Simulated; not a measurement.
# LiF: doping and the phonons, part 2 of 3

Aim: how do added electrons or holes change the phonons of LiF? The cell was relaxed beforehand at this level; its volume lies 5.1 % under that of the starting entry.

DFT LDA, scalar-relativistic, plane waves, PAW.

So far: Starting point; Tight relaxation; Ground state, charge -0.4 e/cell. The relaxed cell has a = 3.031, c = 4.655 Å (conventional setting).

## (4) Phonons, charge -0.4 e/cell

The force constants come from the linear response of the density to a displacement.

Input file input.yaml:

```yaml
crystal:
  lattice:
    - [3.0305173563, 0.0, 0.0]
    - [-1.5152586781, 2.6245050172, 0.0]
    - [0.0, 0.0, 4.6545876056]
  atoms:
    - { symbol: Li, position: [0.3333333333, 0.6666666667, 0.3841155421] }
    - { symbol: Li, position: [0.6666666667, 0.3333333333, 0.8841155421] }
    - { symbol: F, position: [0.3333333333, 0.6666666667, 0.9908824579] }
    - { symbol: F, position: [0.6666666667, 0.3333333333, 0.4908824579] }
total_charge: -0.4
kpoints:
  mp_grid: { grid: [12, 12, 8] }
hamiltonian:
  xc: lda
scf:
  occupations: { method: fermi_dirac, width: 0.026 }
  n_extra_bands: 10
output:
  eigenvalues: true
phonons:
  method: dfpt
```

Command:

```bash
$ dft run input.yaml --threads 4 --pin off --max-ram 8192MiB --backend cpu --events-out ev --progress --plain --runs-dir out
```

Numbers of over 12 decimals in the logs are rounded to 6 here.

The program printed:

```text
[...]
Crystal: 4 atoms, lattice volume = 37.021 Å³
Basis set: ecut = 420 eV, 711 PW (Γ), exchange–correlation on 48×48×64 points (8 copies of the dense FFT grid, shifted against one another)
Bands: 21, of which v1, the nominal top of the filled ones, is band 10 counted from 1 (9 counted from 0)
Symmetry: 12 space group operations
k-points: 320 of 1152 (irreducible under 2 space group operations, time reversal used)
[...]
SCF iter   1: F=—  HF=-1994.714595 eV  |F-HF|=—  |Δ(HF+E_count)|=         —  Δρ=9.49e-2  dr2=2.39e0  ethr=1.77e-3  ⟨swp⟩=5.6  Hψ=27940  notcnv=0  defer=340
[...]
SCF iter   8: F=-1994.027088 eV  HF=-1994.027088 eV  |F-HF|=4.55e-13  |Δ(HF+E_count)|=  4.80e-11  Δρ=1.83e-7  dr2=5.28e-12  ethr=1.00e-12  ⟨swp⟩=9.9  Hψ=28443  notcnv=0
SCF 1 converged in 8 iterations: F = -1994.027088 eV  dr2 = 5.28e-12
[...]
DFPT response loops at Γ: preconditioner auto → Kerker (q_TF=auto, 2.470 Å⁻¹) (partly filled bands, converged f_vac=0.000); β = 1.00, the filter's whole step (`scf.mixing.beta` (0.50) is not read by the response loops under this deck's `scf.mixing.preconditioner`; to damp them name `kerker` or `kerker_dos`, under which they read `scf.mixing.beta`, and type it under 1.00, their step now; both keys bind the ground state too); Broyden in place of MSR1
SCF converged after 8 iterations
Free energy (F): -1994.027088 eV
[...]
Internal energy: -1994.026162 eV  (E = F + TS)
E sigma→0 (E₀):  -1994.026625 eV
Entropy (-TS):   -0.000926 eV (-0.232 meV/atom)
Fermi energy:    8.459554 eV
[...]
--- Band table (eV; the first three rows and the last of 320) ---
  k-point 0: bands = [... 6 lower, -1.4703, -1.0731, -1.0731, -0.8368, 6.7355, 11.2100, 14.6394, 17.4073, ... 7 higher]
  k-point 1: bands = [... 6 lower, -1.4553, -1.0883, -1.0883, -0.9482, 6.8651, 10.8991, 14.9091, 17.4087, ... 7 higher]
  k-point 2: bands = [... 6 lower, -1.4127, -1.2558, -1.1318, -1.1318, 7.2369, 10.1865, 15.5073, 17.4338, ... 7 higher]
  k-point 319: bands = [... 6 lower, -2.1476, -2.1476, -1.2994, -1.2994, 10.4092, 10.4092, 13.5455, 13.5455, ... 7 higher]
--- Phonons (Γ-DFPT): 4 representative perturbations + reference, on 320 of 1152 k-points (Σ response iterations 16) ---
  k mesh reduced under 2 symmetry operations, with k and −k counted as one. Each operation leaves every solved perturbation unchanged. A smaller set is not used because it would not reduce the number of displacements times k-points to solve
  ASR residual: 1.039e-5 → 0.000e0 eV/Å²; symmetrization residual: 1.198e-6 eV/Å²
  ASR residual per site (eV/Å²): 4.22e-6 4.22e-6 1.04e-5 1.04e-5
  Γ frequencies (cm⁻¹): 0.00 0.00 0.00 148.76 148.76 192.81 414.49 477.57 477.57 479.05 479.05 525.00
  non-analytic LO–TO correction: not included (Born effective charges unavailable; polar crystals: no LO–TO splitting at Γ)
```

Run time: 20 s. Hardware: 4 threads of Arm Neoverse V2, shared host; peak memory 0.88 GiB.

This step gave:

| Quantity | Value |
| --- | --- |
| point group | 6mm |

## (5) Self-consistent run, charge -0.16 e/cell

input.yaml: that of step 4 with these lines changed.

```diff
@@ -10,3 +10,3 @@
     - { symbol: F, position: [0.6666666667, 0.3333333333, 0.4908824579] }
-total_charge: -0.4
+total_charge: -0.16
 kpoints:
@@ -19,4 +19,5 @@
 output:
+  forces: true
+  stress: true
   eigenvalues: true
-phonons:
-  method: dfpt
+  populations: true
```

The program printed:

```text
[...]
Crystal: 4 atoms, lattice volume = 37.021 Å³
Basis set: ecut = 420 eV, 711 PW (Γ)
Bands: 21, of which v1, the nominal top of the filled ones, is band 10 counted from 1 (9 counted from 0)
Symmetry: 12 space group operations
[...]
k-points: 95 of 1152 (time reversal used)
[...]
k-point 2: bands = [... 6 lower, -1.3461, -1.1820, -1.0677, -1.0677, 7.4472, 10.3770, 15.7002, 17.6049, ... 7 higher]
  k-point 94: bands = [... 6 lower, -2.3123, -2.3123, -1.1906, -1.1906, 11.5516, 11.5516, 12.6434, 12.6434, ... 7 higher]
--- Löwdin populations: 4 sites ---
  site symbol       q [e]
     0     Li      2.2706
     1     Li      2.2706
     2      F      7.7427
     3      F      7.7427
  spilling = 0.006621 (of n_electrons = 20.160000)
[key lines of the parts left out:]
SCF converged after 6 iterations
Free energy (F): -1995.986924 eV
Fermi energy:    7.973493 eV
P = ⅓ Tr σ = -0.7482 GPa (-7.482 kbar)
```

The job ended after 1.6 s (4 threads; peak memory 0.44 GiB).

## (6) Phonons, charge -0.16 e/cell

input.yaml: that of step 5 with these lines changed.

```diff
@@ -19,5 +19,4 @@
 output:
-  forces: true
-  stress: true
   eigenvalues: true
-  populations: true
+phonons:
+  method: dfpt
```

The program printed:

```text
[...]
Crystal: 4 atoms, lattice volume = 37.021 Å³
Basis set: ecut = 420 eV, 711 PW (Γ), exchange–correlation on 48×48×64 points (8 copies of the dense FFT grid, shifted against one another)
Bands: 21, of which v1, the nominal top of the filled ones, is band 10 counted from 1 (9 counted from 0)
Symmetry: 12 space group operations
k-points: 320 of 1152 (irreducible under 2 space group operations, time reversal used)
[...]
k-point 1: bands = [... 6 lower, -1.3883, -1.0246, -1.0246, -0.8797, 7.0798, 11.0851, 15.1053, 17.5809, ... 7 higher]
  k-point 2: bands = [... 6 lower, -1.3461, -1.1821, -1.0677, -1.0677, 7.4472, 10.3769, 15.7001, 17.6049, ... 7 higher]
  k-point 319: bands = [... 6 lower, -2.0695, -2.0695, -1.2310, -1.2310, 10.6149, 10.6149, 13.7360, 13.7360, ... 7 higher]
[...]
ASR residual: 3.108e-5 → 0.000e0 eV/Å²; symmetrization residual: 1.240e-6 eV/Å²
  ASR residual per site (eV/Å²): 5.13e-6 5.13e-6 3.11e-5 3.11e-5
[...]
[key lines of the parts left out:]
SCF converged after 8 iterations
Free energy (F): -1995.986925 eV
Fermi energy:    7.973483 eV
```

Wall time 19 s (4 threads); peak memory 0.88 GiB.

## (7) Ground state, charge -0.04 e/cell

input.yaml: that of step 6 with these lines changed.

```diff
@@ -10,3 +10,3 @@
     - { symbol: F, position: [0.6666666667, 0.3333333333, 0.4908824579] }
-total_charge: -0.16
+total_charge: -0.04
 kpoints:
@@ -19,4 +19,5 @@
 output:
+  forces: true
+  stress: true
   eigenvalues: true
-phonons:
-  method: dfpt
+  populations: true
```

The program printed:

```text
[...]
Crystal: 4 atoms, lattice volume = 37.021 Å³
Basis set: ecut = 420 eV, 711 PW (Γ)
Bands: 21, of which v1, the nominal top of the filled ones, is band 10 counted from 1 (9 counted from 0)
Symmetry: 12 space group operations
[...]
k-points: 95 of 1152 (time reversal used)
[...]
k-point 2: bands = [... 6 lower, -1.3027, -1.1353, -1.0253, -1.0253, 7.5711, 10.4891, 15.8116, 17.6981, ... 7 higher]
  k-point 94: bands = [... 6 lower, -2.2621, -2.2621, -1.1468, -1.1468, 11.6826, 11.6826, 12.7433, 12.7433, ... 7 higher]
--- Löwdin populations: 4 sites ---
  site symbol       q [e]
     0     Li      2.2261
     1     Li      2.2261
     2      F      7.7299
     3      F      7.7299
  spilling = 0.006389 (of n_electrons = 20.040000)
[key lines of the parts left out:]
SCF converged after 6 iterations
Free energy (F): -1996.915358 eV
Fermi energy:    7.538484 eV
P = ⅓ Tr σ = -0.1976 GPa (-1.976 kbar)
```

Run time: 1.6 s. Hardware: 4 threads; peak memory 0.44 GiB.

## (8) Phonons, charge -0.04 e/cell

input.yaml: that of step 7 with these lines changed.

```diff
@@ -19,5 +19,4 @@
 output:
-  forces: true
-  stress: true
   eigenvalues: true
-  populations: true
+phonons:
+  method: dfpt
```

The program printed:

```text
[...]
Crystal: 4 atoms, lattice volume = 37.021 Å³
Basis set: ecut = 420 eV, 711 PW (Γ), exchange–correlation on 48×48×64 points (8 copies of the dense FFT grid, shifted against one another)
Bands: 21, of which v1, the nominal top of the filled ones, is band 10 counted from 1 (9 counted from 0)
Symmetry: 12 space group operations
k-points: 320 of 1152 (irreducible under 2 space group operations, time reversal used)
[...]
k-point 1: bands = [... 6 lower, -1.3448, -0.9824, -0.9824, -0.8355, 7.2061, 11.1943, 15.2198, 17.6747, ... 7 higher]
  k-point 2: bands = [... 6 lower, -1.3027, -1.1353, -1.0253, -1.0253, 7.5711, 10.4891, 15.8116, 17.6981, ... 7 higher]
  k-point 319: bands = [... 6 lower, -2.0207, -2.0207, -1.1870, -1.1870, 10.7367, 10.7367, 13.8445, 13.8445, ... 7 higher]
[...]
ASR residual: 1.037e-5 → 0.000e0 eV/Å²; symmetrization residual: 1.336e-6 eV/Å²
  ASR residual per site (eV/Å²): 1.04e-5 1.04e-5 7.15e-6 7.15e-6
[...]
[key lines of the parts left out:]
SCF converged after 7 iterations
Free energy (F): -1996.915359 eV
Fermi energy:    7.538471 eV
```

The job ended after 19 s (4 threads; peak memory 0.88 GiB; 72 s of CPU time).

## (9) Ground state, charge 0 e/cell

input.yaml: that of step 8 with these lines changed.

```diff
@@ -10,3 +10,2 @@
     - { symbol: F, position: [0.6666666667, 0.3333333333, 0.4908824579] }
-total_charge: -0.04
 kpoints:
@@ -19,4 +18,5 @@
 output:
+  forces: true
+  stress: true
   eigenvalues: true
-phonons:
-  method: dfpt
+  populations: true
```

The program printed:

```text
[...]
Crystal: 4 atoms, lattice volume = 37.021 Å³
Basis set: ecut = 420 eV, 711 PW (Γ)
Bands: 20, of which v1, the nominal top of the filled ones, is band 10 counted from 1 (9 counted from 0)
Symmetry: 12 space group operations
[...]
k-points: 95 of 1152 (time reversal used)
[...]
k-point 2: bands = [... 6 lower, -1.2852, -1.1165, -1.0080, -1.0080, 7.6167, 10.5305, 15.8522, 17.7307, ... 6 higher]
  k-point 94: bands = [... 6 lower, -2.2424, -2.2424, -1.1290, -1.1290, 11.7315, 11.7315, 12.7788, 12.7788, ... 6 higher]
--- Löwdin populations: 4 sites ---
  site symbol       q [e]
     0     Li      2.2110
     1     Li      2.2110
     2      F      7.7256
     3      F      7.7256
  spilling = 0.006340 (of n_electrons = 20.000000)
[key lines of the parts left out:]
SCF converged after 6 iterations
Free energy (F): -1997.209127 eV
Fermi energy:    3.226986 eV
P = ⅓ Tr σ = -0.0015 GPa (-0.015 kbar)
```

The job ended after 1.5 s (4 threads; peak memory 0.44 GiB; 5.5 s of CPU time).

At this level the gap is 7.84 eV on the k-mesh of the self-consistent run, which can miss the band edges.

## (10) Phonons, charge 0 e/cell

input.yaml: that of step 9 with these lines changed.

```diff
@@ -18,5 +18,4 @@
 output:
-  forces: true
-  stress: true
   eigenvalues: true
-  populations: true
+phonons:
+  method: dfpt
```

The program printed:

```text
[...]
Crystal: 4 atoms, lattice volume = 37.021 Å³
Basis set: ecut = 420 eV, 711 PW (Γ), exchange–correlation on 48×48×64 points (8 copies of the dense FFT grid, shifted against one another)
Bands: 20, of which v1, the nominal top of the filled ones, is band 10 counted from 1 (9 counted from 0)
Symmetry: 12 space group operations
k-points: 320 of 1152 (irreducible under 2 space group operations, time reversal used)
[...]
k-point 1: bands = [... 6 lower, -1.3272, -0.9651, -0.9651, -0.8176, 7.2526, 11.2345, 15.2618, 17.7076, ... 6 higher]
  k-point 2: bands = [... 6 lower, -1.2852, -1.1165, -1.0080, -1.0080, 7.6167, 10.5305, 15.8522, 17.7307, ... 6 higher]
  k-point 319: bands = [... 6 lower, -2.0015, -2.0015, -1.1692, -1.1692, 10.7816, 10.7816, 13.8838, 13.8838, ... 6 higher]
[...]
ASR residual: 3.400e-5 → 0.000e0 eV/Å²; symmetrization residual: 1.443e-6 eV/Å²
  ASR residual per site (eV/Å²): 1.72e-6 1.72e-6 3.40e-5 3.40e-5
[...]
[key lines of the parts left out:]
SCF converged after 8 iterations
Free energy (F): -1997.209128 eV
Fermi energy:    3.226988 eV
```

Run time: 18 s. Hardware: 4 threads; peak memory 0.86 GiB.

## (11) Self-consistent run, charge 0.04 e/cell

input.yaml: that of step 10 with these lines changed.

```diff
@@ -10,2 +10,3 @@
     - { symbol: F, position: [0.6666666667, 0.3333333333, 0.4908824579] }
+total_charge: 0.04
 kpoints:
@@ -18,4 +19,5 @@
 output:
+  forces: true
+  stress: true
   eigenvalues: true
-phonons:
-  method: dfpt
+  populations: true
```

The program printed:

```text
[...]
Crystal: 4 atoms, lattice volume = 37.021 Å³
Basis set: ecut = 420 eV, 711 PW (Γ)
Bands: 20, of which v1, the nominal top of the filled ones, is band 10 counted from 1 (9 counted from 0)
Symmetry: 12 space group operations
[...]
k-points: 95 of 1152 (time reversal used)
[...]
k-point 2: bands = [... 6 lower, -1.3262, -1.1797, -1.0506, -1.0506, 7.6325, 10.5342, 15.8680, 17.7531, ... 6 higher]
  k-point 94: bands = [... 6 lower, -2.2849, -2.2849, -1.1838, -1.1838, 11.7472, 11.7472, 12.7902, 12.7902, ... 6 higher]
--- Löwdin populations: 4 sites ---
  site symbol       q [e]
     0     Li      2.2090
     1     Li      2.2090
     2      F      7.7094
     3      F      7.7094
  spilling = 0.006171 (of n_electrons = 19.960000)
[key lines of the parts left out:]
SCF converged after 6 iterations
Free energy (F): -1997.177676 eV
Fermi energy:    -0.864104 eV
P = ⅓ Tr σ = 1.1967 GPa (11.967 kbar)
```

The job ended after 1.6 s (4 threads; peak memory 0.44 GiB; 5.6 s of CPU time).

## (12) Phonons, charge 0.04 e/cell

input.yaml: that of step 11 with these lines changed.

```diff
@@ -19,5 +19,4 @@
 output:
-  forces: true
-  stress: true
   eigenvalues: true
-  populations: true
+phonons:
+  method: dfpt
```

The program printed:

```text
[...]
Crystal: 4 atoms, lattice volume = 37.021 Å³
Basis set: ecut = 420 eV, 711 PW (Γ), exchange–correlation on 48×48×64 points (8 copies of the dense FFT grid, shifted against one another)
Bands: 20, of which v1, the nominal top of the filled ones, is band 10 counted from 1 (9 counted from 0)
Symmetry: 12 space group operations
k-points: 320 of 1152 (irreducible under 2 space group operations, time reversal used)
[...]
k-point 1: bands = [... 6 lower, -1.3680, -1.0079, -1.0079, -0.8844, 7.2710, 11.2357, 15.2782, 17.7304, ... 6 higher]
  k-point 2: bands = [... 6 lower, -1.3262, -1.1798, -1.0506, -1.0506, 7.6325, 10.5342, 15.8680, 17.7531, ... 6 higher]
  k-point 319: bands = [... 6 lower, -2.0428, -2.0428, -1.2227, -1.2227, 10.7956, 10.7956, 13.8974, 13.8974, ... 6 higher]
[...]
ASR residual: 5.463e-5 → 0.000e0 eV/Å²; symmetrization residual: 1.449e-6 eV/Å²
  ASR residual per site (eV/Å²): 5.65e-6 5.65e-6 5.46e-5 5.46e-5
[...]
[key lines of the parts left out:]
SCF converged after 7 iterations
Free energy (F): -1997.177677 eV
Fermi energy:    -0.864111 eV
```

The job ended after 19 s (4 threads; peak memory 0.86 GiB; 70 s of CPU time).

## (13) Ground state, charge 0.16 e/cell

input.yaml: that of step 12 with these lines changed.

```diff
@@ -10,3 +10,3 @@
     - { symbol: F, position: [0.6666666667, 0.3333333333, 0.4908824579] }
-total_charge: 0.04
+total_charge: 0.16
 kpoints:
@@ -19,4 +19,5 @@
 output:
+  forces: true
+  stress: true
   eigenvalues: true
-phonons:
-  method: dfpt
+  populations: true
```

The program printed:

```text
[...]
Crystal: 4 atoms, lattice volume = 37.021 Å³
Basis set: ecut = 420 eV, 711 PW (Γ)
Bands: 20, of which v1, the nominal top of the filled ones, is band 10 counted from 1 (9 counted from 0)
Symmetry: 12 space group operations
[...]
k-points: 95 of 1152 (time reversal used)
[...]
k-point 2: bands = [... 6 lower, -1.4588, -1.3516, -1.1881, -1.1881, 7.6811, 10.5498, 15.9164, 17.8180, ... 6 higher]
  k-point 94: bands = [... 6 lower, -2.4111, -2.4111, -1.3411, -1.3411, 11.7920, 11.7920, 12.8267, 12.8267, ... 6 higher]
--- Löwdin populations: 4 sites ---
  site symbol       q [e]
     0     Li      2.2030
     1     Li      2.2030
     2      F      7.6607
     3      F      7.6607
  spilling = 0.005679 (of n_electrons = 19.840000)
[key lines of the parts left out:]
SCF converged after 6 iterations
Free energy (F): -1997.056391 eV
Fermi energy:    -1.134357 eV
P = ⅓ Tr σ = 4.8555 GPa (48.555 kbar)
```

It took 1.6 s on 4 threads; peak memory 0.44 GiB; 5.7 s of CPU time.

(Part 2 of 3 ends here.)

[Launcher and loader lines and one remark on files are left out of these logs.]

[Logs are printed without paths, hosts, clocks, repeated set-up lines and the standing remarks that a program may print on its own settings, such as how far it seeks lower states.]

[Hosts, paths, dates, database ids (printed as entryN), source tags and the programs' standing remarks are cut or masked in the printed files.]
